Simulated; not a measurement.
## The substitutional impurity Sn_Si in Si (Fd-3m) at charge +1

Aim: the structure, spin and electronic states of Sn_Si in Si (Fd-3m) with charge +1. The model is a cell of 54 host atoms with 1 Si taken out and 1 Sn put in.

Main program and level: unnamed code; plane-wave PAW DFT, r2SCAN; relaxation and single points of a defect supercell at fixed charge in a uniform background.

**1. The starting structure**

The cell holds 54 atoms: 53 Si and 1 Sn. Its edges and angles: a = 11.548 Å, b = 11.548 Å, c = 11.548 Å, α = 60.0°, β = 60.0°, γ = 60.0°. It derives from Si (space group Fd-3m). Nearest the centre at fractional (0.500, 0.500, 0.500): Sn28 at 0.00 Å, Si21 at 2.36 Å, Si9 at 2.36 Å, Si25 at 2.36 Å, Si27 at 2.36 Å, Si22 at 3.85 Å, Si10 at 3.85 Å, Si26 at 3.85 Å. The cell carries charge +1.

Coordinates:

```xyz
54
Lattice="0.0000 8.1656 8.1656 8.1656 0.0000 8.1656 8.1656 8.1656 0.0000" Properties=species:S:1:pos:R:3 pbc="T T T"
Si    4.0828    4.0828    4.0828
Si    2.7219    2.7219    2.7219
Si    6.8046    6.8046    4.0828
Si    5.4437    5.4437    2.7219
Si    9.5265    9.5265    4.0828
Si    8.1656    8.1656    2.7219
Si    6.8046    4.0828    6.8046
Si    5.4437    2.7219    5.4437
Si    9.5265    6.8046    6.8046
Si    8.1656    5.4437    5.4437
Si   12.2483    9.5265    6.8046
Si   10.8874    8.1656    5.4437
Si    9.5265    4.0828    9.5265
Si    8.1656    2.7219    8.1656
Si   12.2483    6.8046    9.5265
Si   10.8874    5.4437    8.1656
Si   14.9702    9.5265    9.5265
Si   13.6093    8.1656    8.1656
Si    4.0828    6.8046    6.8046
Si    2.7219    5.4437    5.4437
Si    6.8046    9.5265    6.8046
Si    5.4437    8.1656    5.4437
Si    9.5265   12.2483    6.8046
Si    8.1656   10.8874    5.4437
Si    6.8046    6.8046    9.5265
Si    5.4437    5.4437    8.1656
Si    9.5265    9.5265    9.5265
Sn    8.1656    8.1656    8.1656
Si   12.2483   12.2483    9.5265
Si   10.8874   10.8874    8.1656
Si    9.5265    6.8046   12.2483
Si    8.1656    5.4437   10.8874
Si   12.2483    9.5265   12.2483
Si   10.8874    8.1656   10.8874
Si   14.9702   12.2483   12.2483
Si   13.6093   10.8874   10.8874
Si    4.0828    9.5265    9.5265
Si    2.7219    8.1656    8.1656
Si    6.8046   12.2483    9.5265
Si    5.4437   10.8874    8.1656
Si    9.5265   14.9702    9.5265
Si    8.1656   13.6093    8.1656
Si    6.8046    9.5265   12.2483
Si    5.4437    8.1656   10.8874
Si    9.5265   12.2483   12.2483
Si    8.1656   10.8874   10.8874
Si   12.2483   14.9702   12.2483
Si   10.8874   13.6093   10.8874
Si    9.5265    9.5265   14.9702
Si    8.1656    8.1656   13.6093
Si   12.2483   12.2483   14.9702
Si   10.8874   10.8874   13.6093
Si   14.9702   14.9702   14.9702
Si   13.6093   13.6093   13.6093
```

The host's dielectric constants go in as inputs: 13.31 for the electrons alone, 13.31 with the ions, computed on the host (DFPT, PBEsol).

The cell's shortest repeat is 11.5 Å.

Spin is on, and the cell's moment is fixed at 1 μB.

**2. Relaxation, r2SCAN**

Each atom starts 0.08 Å or so off its site in a random direction: a symmetric start keeps its symmetry, and would miss off-centre moves and Jahn–Teller distortions. Forces are taken at the zone centre alone. The cell holds 1 electron fewer than the neutral one, with a uniform background that keeps it neutral on the whole. The electron count is odd, so at least one spin is unpaired; this run locks the moment at 1 μB.

File qp1_M1.relax/input.yaml:

```yaml
crystal:
  lattice:
    - [0.0, 2.7218512, 2.7218512]
    - [2.7218512, 0.0, 2.7218512]
    - [2.7218512, 2.7218512, 0.0]
  atoms:
    - { symbol: Si, position: [0.75, 0.75, 0.75] }
    - { symbol: Si, position: [0.5, 0.5, 0.5] }
  supercell: [3, 3, 3]
  defects: [{ substitution: { at: 27, symbol: Sn } }]
total_charge: 1
basis:
  ecutwfc: 500
  xc_grid: 2
hamiltonian:
  xc: r2scan
kpoints:
  mp_grid: { grid: [1, 1, 1] }
magnetization:
  spin_polarized: true
  initial_magnetization: 1
  spin_locking: { lock_magnetization: hard }
scf:
  occupations: { method: fixed }
  max_iter: 80
output:
  forces: true
  charged_corrections: { epsilon: 13.31, static_epsilon: 13.31 }
relax:
  f_tol: 0.02
  max_steps: 80
  random_displacement: { amplitude: 0.08, seed: 3291 }
checkpoint:
  write: "../qp1_M1.relax.run"
  compress: false
  write_wavefunctions: true
  write_every: 100000
```

Launch:

```sh
$ dft run input.yaml --threads 4 --pin off --max-ram 6594MiB --backend cpu --events-out ev --progress --plain --runs-dir out
```

Numbers of over 12 decimals in the logs are rounded to 6 here.

The log of the run:

```text
[... repeated set-up lines and file paths are left out, and long positions are rounded to six places ...]
Warning: This run holds its total moment fixed (magnetization.spin_locking.lock_magnetization: hard) and mixes its density by anderson or broyden (scf.mixing.algorithm, typed or taken by auto). [...]
Engine: dft, aarch64-unknown-linux-gnu
Pseudopotentials: kind: paw
Pseudopotential: Si, paw, valence charge 4, recommended cutoff 500 eV (meta_gga), Si.paw
Pseudopotential: Sn, paw, valence charge 14, recommended cutoff 500 eV (meta_gga), Sn.paw
Functional definition: r2SCAN
  parameter k0 = 0.174
  parameter k1 = 0.065
  parameter a1 = 4.9479
  exchange = r2scan_x(k0 = k0, k1 = k1, a1 = a1)
  correlation = r2scan_c
Crystal: 54 atoms, lattice volume = 1088.897 Å³
Basis set: ecut = 500 eV, 27581 PW (Γ), exchange–correlation on 180×180×180 points (8 copies of the dense FFT grid, shifted against one another)
Bands: 167, of which v1, the nominal top of the filled ones, is band 113 counted from 1 (112 counted from 0)
Symmetry: 1 space group operations
k-points: 1
Non-local potential: Si, projectors of the file, l = 0: 2, l = 1: 2, l = 2: 2
Non-local potential: Sn, projectors of the file, l = 0: 2, l = 1: 2, l = 2: 2, l = 3: 2
PAW form: soft (Blöchl's): semilocal exchange-correlation on the pseudo side does not see the compensation charge
PAW frozen core: Si, regenerated for the run's functional (the file was generated under x = pbe(κ = 0.804, μ = 0.219515), c = pbe(β = 0.066725))
PAW frozen core: Sn, regenerated for the run's functional (the file was generated under x = pbe(κ = 0.804, μ = 0.219515), c = pbe(β = 0.066725))
PAW one-centre angular grid: Si, 302 points (default); XC on 160 Gauss nodes
PAW one-centre angular grid: Sn, 590 points (default); XC on 249 of its mesh's 2787 points in the sphere
Initial density: superposition of atomic densities (chi_scale 0.1, normalization cell)
Starting moments: Σ|m| = 1 μB on 54 of 54 sites
Initial wavefunctions: pseudopotential atomic-orbital guess
Functional: x = r2scan, c = r2scan; τ floored in thin density (d = 2e-4 eV/Å³)
SCF iter   1: F=—  HF=-39895.734390 eV  |F-HF|=—  |Δ(HF+E_count)|=         —  Δρ=2.55e-2 (↑2.55e-2 ↓2.49e-2)  dr2=2.54e1  dr2_τ=1.20e-1  dr2_m=6.81e-3  M=1.000 μB ∫|m|=1.004 μB  β_m=1.20  ethr=3.10e-3  ⟨swp⟩=5.0  Hψ=1184  notcnv=0  defer=96
preconditioner: auto → Resta (q_TF=auto, 2.098 Å⁻¹)  ε∞=5.2  [insulator: Δε(μ)=0.120 eV  Ē_g=8.006 eV  n_scr=168 (ndim 8)  ℏωp=16.5 eV  f_vac=0.000  ε∞_Penn≈5.2]
spin=Collinear: Resta preconditioning applied to the charge; magnetization (m = ρ↑ − ρ↓) channel mixes plain (no charge-response kernel on spin).
SCF iter   2: F=—  HF=-39895.139725 eV  |F-HF|=—  |Δ(HF+E_count)|=   5.95e-1  Δρ=1.93e-2 (↑1.93e-2 ↓1.91e-2)  dr2=1.49e1  dr2_τ=1.06e-2  dr2_m=1.75e-4  M=1.000 μB ∫|m|=1.163 μB  β_m=1.20  ethr=3.10e-3  ⟨swp⟩=1.5  Hψ=353  notcnv=0  defer=98  κ⁻¹=1.0e0(r=1)
SCF iter   3: F=—  HF=-39895.752757 eV  |F-HF|=—  |Δ(HF+E_count)|=   6.13e-1  Δρ=2.31e-3 (↑2.17e-3 ↓2.31e-3)  dr2=3.21e-1  dr2_τ=4.74e-4  dr2_m=1.12e-3  M=1.000 μB ∫|m|=1.341 μB  β_m=1.20  ethr=3.10e-3  ⟨swp⟩=2.0  Hψ=388  notcnv=0  defer=96  κ⁻¹=7.6e-3(r=2)
SCF iter   4: F=—  HF=-39895.768140 eV  |F-HF|=—  |Δ(HF+E_count)|=   1.54e-2  Δρ=1.79e-3 (↑1.79e-3 ↓1.76e-3)  dr2=1.36e-1  dr2_τ=3.64e-4  dr2_m=5.69e-5  M=1.000 μB ∫|m|=1.233 μB  β_m=1.20  ethr=1.43e-4  ⟨swp⟩=2.5  Hψ=349  notcnv=0  defer=105  κ⁻¹=1.2e-3(r=3)
SCF iter   5: F=—  HF=-39895.812667 eV  |F-HF|=—  |Δ(HF+E_count)|=   4.45e-2  Δρ=5.42e-4 (↑4.81e-4 ↓5.42e-4)  dr2=1.18e-2  dr2_τ=3.46e-5  dr2_m=1.93e-4  M=1.000 μB ∫|m|=1.152 μB  β_m=1.20  ethr=6.06e-5  ⟨swp⟩=3.0  Hψ=470  notcnv=0  defer=104  κ⁻¹=9.0e-5(r=4)
SCF iter   6: F=—  HF=-39895.815925 eV  |F-HF|=—  |Δ(HF+E_count)|=   3.26e-3  Δρ=3.40e-4 (↑3.40e-4 ↓3.25e-4)  dr2=3.97e-3  dr2_τ=1.13e-5  dr2_m=2.90e-5  M=1.000 μB ∫|m|=1.207 μB  β_m=1.20  ethr=5.23e-6  ⟨swp⟩=2.5  Hψ=409  notcnv=0  defer=105  κ⁻¹=6.4e-5(r=5)
SCF iter   7: F=—  HF=-39895.818420 eV  |F-HF|=—  |Δ(HF+E_count)|=   2.49e-3  Δρ=8.44e-5 (↑8.44e-5 ↓7.90e-5)  dr2=2.34e-4  dr2_τ=4.77e-7  dr2_m=1.59e-5  M=1.000 μB ∫|m|=1.211 μB  β_m=1.20  ethr=1.77e-6  ⟨swp⟩=2.5  Hψ=561  notcnv=0  defer=105  κ⁻¹=2.1e-5(r=6)
SCF iter   8: F=—  HF=-39895.818477 eV  |F-HF|=—  |Δ(HF+E_count)|=   5.71e-5  Δρ=4.12e-5 (↑4.12e-5 ↓3.55e-5)  dr2=5.96e-5  dr2_τ=1.09e-7  dr2_m=6.50e-7  M=1.000 μB ∫|m|=1.198 μB  β_m=1.20  ethr=1.04e-7  ⟨swp⟩=2.0  Hψ=451  notcnv=0  defer=105  κ⁻¹=2.7e-6(r=7)
SCF iter   9: F=—  HF=-39895.818448 eV  |F-HF|=—  |Δ(HF+E_count)|=   2.92e-5  Δρ=1.69e-5 (↑1.34e-5 ↓1.69e-5)  dr2=6.75e-6  dr2_τ=2.14e-8  dr2_m=3.23e-7  M=1.000 μB ∫|m|=1.196 μB  β_m=1.20  ethr=4.44e-9  ⟨swp⟩=2.0  Hψ=1018  notcnv=0  κ⁻¹=5.4e-7(r=8)
SCF iter  10: F=-39895.818452 eV  HF=-39895.818451 eV  |F-HF|=5.93e-7  |Δ(HF+E_count)|=   2.94e-6  Δρ=6.61e-6 (↑6.61e-6 ↓6.40e-6)  dr2=1.18e-6  dr2_τ=4.39e-9  dr2_m=1.04e-8  M=1.000 μB ∫|m|=1.198 μB  ethr=3.00e-9  ⟨swp⟩=4.0  Hψ=794  notcnv=0
SCF 1 converged in 10 iterations: F = -39895.818452 eV  dr2 = 1.18e-6
  greatest PAW one-centre occupation: 0.989 electrons in one spin orbital (limit 2), on the Sn atom at site 27 (counted from 0), in its partial waves of l = 2
relax step   1: F+E_penalty+E_count = -39895.81845176 eV  Δ(F+E_penalty+E_count) = +0.000e0 eV  max|allowed force component| = 3.305e0 eV/Å  Δτ_max = 0.0000 Å  (10 SCF iters, dr2 threshold 1.00e-5 eV, accepted)
[... the SCF cycles and remarks between the steps are left out from here to the last step ...]
relax step   2: F+E_penalty+E_count = -39898.23389319 eV  Δ(F+E_penalty+E_count) = -2.415e0 eV  max|allowed force component| = 5.617e-1 eV/Å  Δτ_max = 0.1995 Å  (8 SCF iters, dr2 threshold 1.00e-4 eV, accepted)
relax step   3: F+E_penalty+E_count = -39898.18645590 eV  Δ(F+E_penalty+E_count) = +4.744e-2 eV  max|allowed force component| = 1.112e0 eV/Å  Δτ_max = 0.2000 Å  (9 SCF iters, dr2 threshold 1.97e-5 eV, rejected (line search))
relax step   4: F+E_penalty+E_count = -39898.42174676 eV  Δ(F+E_penalty+E_count) = -1.879e-1 eV  max|allowed force component| = 5.907e-2 eV/Å  Δτ_max = 0.0476 Å  (13 SCF iters, accepted)
relax step   5: F+E_penalty+E_count = -39898.34907758 eV  Δ(F+E_penalty+E_count) = +7.267e-2 eV  max|allowed force component| = 2.094e-1 eV/Å  Δτ_max = 0.0169 Å  (9 SCF iters, rejected (line search))
SCF iter   1: F=—  HF=-39898.420101 eV  |F-HF|=—  |Δ(HF+E_count)|=         —  Δρ=3.70e-4 (↑3.66e-4 ↓3.70e-4)  dr2=3.85e-3  dr2_τ=3.26e-4  dr2_m=1.91e-5  M=1.000 μB ∫|m|=1.188 μB  β_m=1.20  ethr=2.05e-5  ⟨swp⟩=6.0  Hψ=891  notcnv=0  defer=104
[...]
SCF iter   5: F=—  HF=-39898.425477 eV  |F-HF|=—  |Δ(HF+E_count)|=   3.33e-4  Δρ=1.56e-5 (↑1.56e-5 ↓1.43e-5)  dr2=1.27e-5  dr2_τ=1.73e-8  dr2_m=9.40e-8  M=1.000 μB ∫|m|=1.188 μB  β_m=1.20  ethr=2.26e-8  ⟨swp⟩=2.0  Hψ=463  notcnv=0  defer=96  κ⁻¹=2.9e-3(r=4)
SCF iter   6: F=—  HF=-39898.425483 eV  |F-HF|=—  |Δ(HF+E_count)|=   5.68e-6  Δρ=6.83e-6 (↑6.83e-6 ↓6.25e-6)  dr2=2.18e-6  dr2_τ=3.39e-9  dr2_m=2.47e-8  M=1.000 μB ∫|m|=1.188 μB  β_m=1.20  ethr=5.64e-9  ⟨swp⟩=2.5  Hψ=430  notcnv=0  defer=96  κ⁻¹=4.2e-4(r=5)
SCF iter   7: F=—  HF=-39898.425483 eV  |F-HF|=—  |Δ(HF+E_count)|=   7.29e-7  Δρ=3.45e-6 (↑3.41e-6 ↓3.45e-6)  dr2=5.20e-7  dr2_τ=1.04e-9  dr2_m=8.99e-9  M=1.000 μB ∫|m|=1.188 μB  β_m=1.20  ethr=9.68e-10  ⟨swp⟩=2.0  Hψ=451  notcnv=0  defer=96  κ⁻¹=1.9e-4(r=6)
SCF iter   8: F=—  HF=-39898.425484 eV  |F-HF|=—  |Δ(HF+E_count)|=   3.76e-7  Δρ=1.35e-6 (↑1.35e-6 ↓1.30e-6)  dr2=1.07e-7  dr2_τ=1.78e-10  dr2_m=1.06e-9  M=1.000 μB ∫|m|=1.188 μB  β_m=1.20  ethr=2.31e-10  ⟨swp⟩=2.0  Hψ=450  notcnv=0  defer=96  κ⁻¹=2.3e-5(r=7)
SCF iter   9: F=—  HF=-39898.425484 eV  |F-HF|=—  |Δ(HF+E_count)|=   1.54e-8  Δρ=7.83e-7 (↑7.35e-7 ↓7.83e-7)  dr2=2.78e-8  dr2_τ=4.27e-11  dr2_m=3.58e-10  M=1.000 μB ∫|m|=1.188 μB  β_m=1.20  ethr=4.44e-11  ⟨swp⟩=4.0  Hψ=806  notcnv=0  κ⁻¹=6.5e-6(r=8)
SCF iter  10: F=-39898.425484 eV  HF=-39898.425484 eV  |F-HF|=9.39e-10  |Δ(HF+E_count)|=   1.21e-8  Δρ=2.92e-7 (↑2.92e-7 ↓2.50e-7)  dr2=4.13e-9  dr2_τ=5.92e-12  dr2_m=8.71e-11  M=1.000 μB ∫|m|=1.188 μB  ethr=1.24e-11  ⟨swp⟩=3.5  Hψ=761  notcnv=0
SCF 6 converged in 10 iterations: F = -39898.425484 eV  dr2 = 4.13e-9
relax step   6: F+E_penalty+E_count = -39898.42548372 eV  Δ(F+E_penalty+E_count) = -3.737e-3 eV  max|allowed force component| = 1.412e-2 eV/Å  Δτ_max = 0.0083 Å  (10 SCF iters, accepted)
NSCF: frozen V_eff on 1 k-points
the band table was solved once a step of the walk had ended and its energy, with any forces and stress, was formed, with the checks that follow a solve (2098 applications of the Hamiltonian). They found nothing against the state; [...]
iter 1 solved again at ethr=1.85e-12 eV; its pass at ethr=3.10e-3 eV (dr2=4.16e-9 eV) is discarded
SCF iter   1: F=—  HF=-39898.425484 eV  |F-HF|=—  |Δ(HF+E_count)|=         —  Δρ=2.92e-7 (↑2.92e-7 ↓2.50e-7)  dr2=4.15e-9  dr2_τ=5.94e-12  dr2_m=8.65e-11  M=1.000 μB ∫|m|=1.188 μB  β_m=1.20  ethr=1.85e-12  ⟨swp⟩=2.5  Hψ=1128  notcnv=0
SCF iter   2: F=-39898.425484 eV  HF=-39898.425484 eV  |F-HF|=8.73e-10  |Δ(HF+E_count)|=  9.60e-10  Δρ=2.01e-7 (↑2.01e-7 ↓1.93e-7)  dr2=2.18e-9  dr2_τ=2.82e-12  dr2_m=6.95e-12  M=1.000 μB ∫|m|=1.188 μB  ethr=1.85e-12  ⟨swp⟩=2.0  Hψ=562  notcnv=0
SCF 7 converged in 2 iterations: F = -39898.425484 eV  dr2 = 2.18e-9
NSCF: frozen V_eff on 1 k-points
the band table was solved once a step of the walk had ended and its energy, with any forces and stress, was formed, with the checks that follow a solve (1299 applications of the Hamiltonian). They found nothing against the state; [...]
SCF converged after 2 iterations
Stability not checked: this state was not tested for a lower state beside it, because the mixer in use, unlike msr1, does not test its closes by its own steps (another_mixer; see scf.mixing.algorithm and scf.lower_state_search)
Magnetization: 1.0000 μB (113.0000 up, 112.0000 down)
Absolute magnetization: 1.1928 μB (∫|ρ↑−ρ↓|, with the PAW one-centre terms)
Spin contamination: 0.0013 ħ² per cell (⟨S²⟩ above its minimum at these occupations)
Per-site moments (μB) at R_I (Å): [(0.0061881, 0.970756), (0.00873394, 0.970683), (0.00679572, 0.970981), [... 51 left out ...]
Free energy (F): -39898.425484 eV
Harris-Foulkes:  -39898.425484 eV  (|F-HF|=8.73e-10)
Internal energy: -39898.425484 eV  (E = F + TS)
E sigma→0 (E₀):  -39898.425484 eV
Fermi energy:    6.382678 (↑ 6.382678, ↓ 6.354428) eV
--- Per-component energies (eV) ---
  E_band       = 84.299236
  E_kinetic    = 2366.196013
  E_local      = -3069.811890  (includes V_loc(G=0)·N_el)
  E_nonlocal   = 1286.615020
  E_hartree    = 1318.302003
  E_xc         = -3100.151371
  E_vxc        = -2734.786464  (∫ρ·V_xc dr)
  E_paw        = -31703.670578  (= ΣΔE_a)
  E_vpaw       = -509.259092  (= ΣTr[D̂ρ^β])
  E_aug_tail   = 0.000215  (compensation charges beyond the density's cutoff)
  E_vtau       = 108.741466  (kinetic-family band-sum trace: ∫τ·v_τ [+ j·A + Jᵃ·Aᵃ] dr)
  E_ewald      = -6992.589267
  E_core_change = -3.315628  (= ΣΔE_core)
  E_smearing   = -0.000000  (= −TS)
  E_closure    = 0.000000  (closes the sum)
  E_deformation_potential = 12.652887  (in the stress; not in F)
  Σ components = -39898.425484   (vs F -39898.425484, Δ=0.00e0)
--- Forces (eV/Å), atoms counted from 1 ---
  atom   1  Si    -0.00144454    -0.00143958     0.00059067
  atom   2  Si     0.00370005     0.00117141    -0.00743558
  [... 6 atoms left out ...]
  atom   9  Si     0.01070117     0.00225462    -0.00455910
  [... 11 atoms left out ...]
  atom  21  Si     0.01249674    -0.00742244     0.00262321
  [... 3 atoms left out ...]
  atom  25  Si     0.00391795    -0.00328380     0.00442026
  [... 1 atom left out ...]
  atom  27  Si     0.00264619    -0.00172352    -0.00218769
  atom  28  Sn    -0.00898221    -0.00787778     0.01346926
  [... 1 atom left out ...]
  atom  30  Si    -0.00078809    -0.00347188    -0.00953441
  [... 1 atom left out ...]
  atom  32  Si    -0.00808284    -0.00743938     0.01339872
  [... 1 atom left out ...]
  atom  34  Si     0.00020206     0.00035486    -0.00598923
  [... 5 atoms left out ...]
  atom  40  Si     0.00362948    -0.00870290    -0.00109327
  [... 3 atoms left out ...]
  atom  44  Si    -0.00836713    -0.01415904     0.00052849
  [... 10 atoms left out ...]
  max |Σ_I F_I| component: 8.84e-3 eV/Å
--- Charged-cell corrections in eV (Makov–Payne, q = +1.000 e, ε = 13.310) ---
  F (periodic)     = -39898.425484  (uncorrected; the corrections below are reported, never added to it)
  E_corr1          = +0.151864  (monopole, q²α_M/2εL)
  F Makov-Payne    = -39898.273620  (F + E_corr1; no measured alignment; for a localised charge, not one spread in a band: unchecked)
  no potential alignment in this run, which stands beside a crystal: run the host's input off dft write-host-input, and read the two finished runs by dft place-levels (neither reads a slab, a wire or a sheet, whose cell leaves a vacuum)
--- Band table (eV) ---
  k-point 0 ↑: bands = ["-15.3021", "-15.2783", "-15.2780", "-15.2154", [... 159 left out ...] "10.2578", "10.2690", "12.3808", "12.4614"]
  k-point 0 ↓: bands = ["-15.2845", "-15.2721", "-15.2719", "-15.2097", [... 159 left out ...] "10.2707", "10.2936", "12.4049", "12.4790"]
--- Relaxed structure (6 steps of the walk, 4 accepted, 0 SCFs on fresh bases) ---
  F+E_penalty+E_count = -39898.42548372 eV   max|allowed force component| = 1.412e-2 eV/Å
  atoms:
    - { symbol: Si, position: [0.249644, 0.249570, 0.249469] }
    - { symbol: Si, position: [0.165932, 0.165834, 0.167264] }
    [... 6 atoms left out ...]
    - { symbol: Si, position: [0.232993, 0.588623, 0.587574] }
    [... 11 atoms left out ...]
    - { symbol: Si, position: [0.589109, 0.232415, 0.587905] }
    [... 3 atoms left out ...]
    - { symbol: Si, position: [0.588869, 0.588407, 0.231999] }
    [... 1 atom left out ...]
    - { symbol: Si, position: [0.588923, 0.588572, 0.587524] }
    - { symbol: Sn, position: [0.498892, 0.498343, 0.501886] }
    [... 1 atom left out ...]
    - { symbol: Si, position: [0.499021, 0.499098, 0.836474] }
    [... 1 atom left out ...]
    - { symbol: Si, position: [0.498222, 0.834632, 0.166308] }
    [... 1 atom left out ...]
    - { symbol: Si, position: [0.498841, 0.834962, 0.501138] }
    [... 5 atoms left out ...]
    - { symbol: Si, position: [0.835447, 0.162462, 0.501212] }
    [... 3 atoms left out ...]
    - { symbol: Si, position: [0.835094, 0.498527, 0.166010] }
    [... 10 atoms left out ...]
```

Elapsed: 2.6 min, on 4 threads of Arm Neoverse V2, shared host; peak memory 2.3 GiB; 10 min of CPU time.

Relaxation path:

| step | energy less that of the first step (eV) | largest force component (eV/Å) |
| --- | --- | --- |
| 1 | 0.0000 | 3.3054 |
| 2 | -2.4154 | 0.5617 |
| 3 | -2.3680 | 1.1122 |
| 4 | -2.6033 | 0.0591 |
| 5 | -2.5306 | 0.2094 |
| 6 | -2.6070 | 0.0141 |

Relaxation steps 3, 5 were tried and not accepted.

The atoms that moved most (Å, from the sites as typed, ahead of the random displacement, the mean shift of all atoms taken out):

| atom | dx | dy | dz | length |
| --- | --- | --- | --- | --- |
| Si25 | -0.103 | -0.097 | 0.100 | 0.173 |
| Si21 | -0.103 | 0.089 | -0.083 | 0.160 |
| Si27 | 0.080 | 0.085 | 0.101 | 0.154 |
| Si9 | 0.081 | -0.099 | -0.083 | 0.153 |
| Si40 | -0.021 | 0.032 | -0.004 | 0.039 |
| Si10 | 0.007 | -0.020 | -0.027 | 0.035 |
| Si46 | 0.000 | 0.029 | 0.017 | 0.034 |
| Si12 | 0.025 | 0.003 | -0.020 | 0.032 |

The largest force component ends at 0.0141 eV/Å, within the tolerance of 0.02 eV/Å. The energy fell by 2.61 eV, counted from the randomly displaced start.

Neighbours of Sn28 at the end:

| atom | distance (Å) |
| --- | --- |
| Si27 | 2.507 |
| Si9 | 2.507 |
| Si21 | 2.508 |
| Si25 | 2.545 |
| Si24 | 3.866 |
| Si30 | 3.869 |
| Si12 | 3.871 |
| Si22 | 3.874 |
| Si32 | 3.879 |
| Si26 | 3.880 |
| Si44 | 3.881 |
| Si46 | 3.881 |
| Si40 | 3.883 |
| Si34 | 3.883 |
| Si16 | 3.884 |
| Si10 | 3.884 |

(Part 1 of 2 ends here.)

[Logs are printed without paths, hosts, clocks, repeated set-up lines and the standing remarks that a program may print on its own settings, such as how far it seeks lower states.]

[Hosts, paths, dates, database ids (printed as entryN), source tags and the programs' standing remarks are cut or masked in the printed files.]

[A defect's name tells the site on which it was built; relaxed atoms can leave that site.]

[For some hosts the program warned that the k-mesh of the response run may be too coarse for force constants and the static dielectric constant; such warnings are not shown here.]
